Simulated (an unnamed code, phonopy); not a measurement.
**How CaF2 (Fluorite, Fm-3m) expands on warming**

It takes space group Fm-3m (No. 225, cubic). The conventional cell has a = 5.440 Å, b = 5.440 Å, c = 5.440 Å, α = 90.00°, β = 90.00°, γ = 90.00°. Ca has 8 F at 2.36 Å nearest. F has 4 Ca at 2.36 Å nearest. Farther neighbours and most contacts between anions are not listed.

```
Ca F
1.0
     0.00000    2.72024    2.72024
     2.72024    0.00000    2.72024
     2.72024    2.72024    0.00000
Ca F
1 2
Direct
  0.00000 0.00000 0.00000
  0.25000 0.25000 0.25000
  0.75000 0.75000 0.75000
```

| Property | Result |
| --- | --- |
| method | DFT r2SCAN, scalar-relativistic, plane waves, PAW; PAW set soft_1 |
| program | unnamed code and phonopy 4.10.0 |
| settings of one run | cutoff 580 eV, 8×8×8 k-mesh, fixed occupations, search for lower states off, highest temperature 800 K, menu sort level, 4×4×4 q-mesh, PAW set soft 1 |
| cost | 4 runs, 7 min in all on 1 × NVIDIA GB200 with 18 threads of Arm Neoverse V2, shared host (the runs of this entry) |
| notes | The program’s warnings: phonon interpolation lacks quadrupole term and thermal expansion settings. |
| settings of these figures | r2SCAN, 580 eV, k 8×8×8, q 4×4×4 |
| volume expansion coefficient at 298 K | 60.55 1e-6/K |
| C_P at 298 K | 22.65 J/mol-atom/K |
| entropy at 298 K | 23.45 J/mol-atom/K |
| isothermal bulk modulus at 298 K | 79.92 GPa |
| Grüneisen parameter at 298 K | 1.821 |
| volume at 298 K | 13.70 Å³/atom |
| principal linear expansion coefficients at 298 K | 20.18, 20.18, 20.18 1e-6/K |

Near room temperature CaF2 (Fluorite) expands by 60.6 × 10⁻⁶/K in volume by r2SCAN, with C_P = 22.6 J/(mol K) per mole of atoms and B_T = 79.9 GPa. C_P at room temperature is 91 % of the classical 3R an atom; C_V is 88 %, and the rest is expansion work.

## ZrB2 (P6/mmm): thermal expansion from first principles

It takes space group P6/mmm (No. 191, hexagonal). The conventional cell has a = 3.155 Å, b = 3.155 Å, c = 3.507 Å, α = 90.00°, β = 90.00°, γ = 120.00°. Nearest to Zr lie 12 B at 2.53 Å. Nearest to B lie 3 B at 1.82 Å and 6 Zr at 2.53 Å. Farther neighbours are not listed.

- method: DFT PBEsol, scalar-relativistic, plane waves, PAW; PAW set soft_1
- program: unnamed code
- settings of one run: cutoff 487.2 eV, 15×15×12 k-mesh, Methfessel-Paxton occupations, smearing width 0.2 eV, search for lower states off, highest temperature 1200 K, 3×3×4 q-mesh, PAW set soft 1
- cost: 4 runs, 2.8 min in all on 1 × NVIDIA GB200 with 18 threads of Arm Neoverse V2, shared host (the runs of this entry)
- notes: The program’s warnings: phonon interpolation lacks quadrupole term and thermal expansion settings. C_P at room temperature is 65 % of the classical 3R an atom, so the stiffest modes are still partly frozen out. In this metal the study includes the electrons’ free energy, which adds a term that grows with temperature, so the heat capacities need not level off at 3R.
- settings of these figures: PBEsol, 487.2 eV, k 15×15×12, q 3×3×4
- volume expansion coefficient at 298 K: 14.64 1e-6/K
- C_P at 298 K: 16.17 J/mol-atom/K
- entropy at 298 K: 12.04 J/mol-atom/K
- isothermal bulk modulus at 298 K: 242.2 GPa
- Grüneisen parameter at 298 K: 1.351
- volume at 298 K: 10.18 Å³/atom
- principal linear expansion coefficients at 298 K: 4.365, 4.365, 5.913 1e-6/K

Near room temperature ZrB2 expands by 14.6 × 10⁻⁶/K in volume by PBEsol, with C_P = 16.2 J/(mol K) per mole of atoms and B_T = 242 GPa. The q-mesh is coarse, and the expansion can converge slowly with it.

## WC (Qusongite, P-6m2): thermal expansion from first principles

Symmetry: P-6m2, No. 187, hexagonal system. The conventional cell has a = 2.899 Å, b = 2.899 Å, c = 2.828 Å, α = 90.00°, β = 90.00°, γ = 120.00°. Nearest to W lie 6 C at 2.19 Å. C has 6 W at 2.19 Å nearest. Farther neighbours are not listed.

- method: DFT PBEsol, scalar-relativistic, plane waves, PAW; PAW set soft_1
- program: unnamed code
- settings of one run: cutoff 487.2 eV, 18×18×16 k-mesh, Methfessel-Paxton occupations, smearing width 0.2 eV, search for lower states off, highest temperature 1200 K, 3×3×4 q-mesh, PAW set soft 1
- cost: 4 runs, 2.8 min in all on 1 × NVIDIA GB200 with 18 threads of Arm Neoverse V2, shared host (the runs of this entry)
- notes: The program’s warnings: phonon interpolation lacks quadrupole term and thermal expansion settings. C_P at room temperature is 71 % of the classical 3R an atom, so the stiffest modes are still partly frozen out. In this metal the study includes the electrons’ free energy, which adds a term that grows with temperature, so the heat capacities need not level off at 3R.
- settings of these figures: PBEsol, 487.2 eV, k 18×18×16, q 3×3×4
- volume expansion coefficient at 298 K: 10.64 1e-6/K
- C_P at 298 K: 17.61 J/mol-atom/K
- entropy at 298 K: 16.06 J/mol-atom/K
- isothermal bulk modulus at 298 K: 396.8 GPa
- Grüneisen parameter at 298 K: 1.502
- volume at 298 K: 10.36 Å³/atom
- principal linear expansion coefficients at 298 K: 3.086, 3.779, 3.779 1e-6/K

Near room temperature WC (Qusongite) expands by 10.6 × 10⁻⁶/K in volume by PBEsol, with C_P = 17.6 J/(mol K) per mole of atoms and B_T = 397 GPa. The q-mesh is coarse, and the expansion can converge slowly with it.

### Quasi-harmonic thermodynamics of WC (Qusongite, P-6m2)

It takes space group P-6m2 (No. 187, hexagonal). The conventional cell has a = 2.884 Å, b = 2.884 Å, c = 2.813 Å, α = 90.00°, β = 90.00°, γ = 120.00°. Nearest to W lie 6 C at 2.18 Å. Nearest to C lie 6 W at 2.18 Å. Farther neighbours are not listed.

```xyz
2
Lattice="2.8839 0.0000 0.0000 -1.4420 2.4976 0.0000 0.0000 0.0000 2.8128" Properties=species:S:1:pos:R:3 pbc="T T T"
W     0.0000    0.0000    0.0000
C     1.4420    0.8325    1.4064
```

| Item | Value |
| --- | --- |
| method | DFT LDA, scalar-relativistic, plane waves, PAW; PAW set soft_1 |
| program | unnamed code |
| settings of one run | cutoff 487.2 eV, 18×18×16 k-mesh, Methfessel-Paxton occupations, smearing width 0.2 eV, search for lower states off, highest temperature 1200 K, 3×3×4 q-mesh, PAW set soft 1 |
| cost | 5 runs, 2.5 min in all on 1 × NVIDIA GB200 with 18 threads of Arm Neoverse V2, shared host (the runs of this entry) |
| notes | The program’s warnings: phonon interpolation lacks quadrupole term and thermal expansion settings. C_P at room temperature is 70 % of the classical 3R an atom, so the stiffest modes are still partly frozen out. In this metal the study includes the electrons’ free energy, which adds a term that grows with temperature, so the heat capacities need not level off at 3R. |
| settings of these figures | LDA, 487.2 eV, k 18×18×16, q 3×3×4 |
| volume expansion coefficient at 298 K | 10.28 1e-6/K |
| C_P at 298 K | 17.46 J/mol-atom/K |
| entropy at 298 K | 15.82 J/mol-atom/K |
| isothermal bulk modulus at 298 K | 411.4 GPa |
| Grüneisen parameter at 298 K | 1.494 |
| volume at 298 K | 10.19 Å³/atom |
| principal linear expansion coefficients at 298 K | 2.968, 3.656, 3.656 1e-6/K |

Near room temperature WC (Qusongite) expands by 10.3 × 10⁻⁶/K in volume by LDA, with C_P = 17.5 J/(mol K) per mole of atoms and B_T = 411 GPa. The q-mesh is coarse, and the expansion can converge slowly with it.

[Logs are printed without paths, hosts, clocks, repeated set-up lines and the standing remarks that a program may print on its own settings, such as how far it seeks lower states.]

[Hosts, paths, dates, database ids (printed as entryN), source tags and the programs' standing remarks are cut or masked in the printed files.]

[A step with changed settings may run another functional than the one named; its input shows which.]
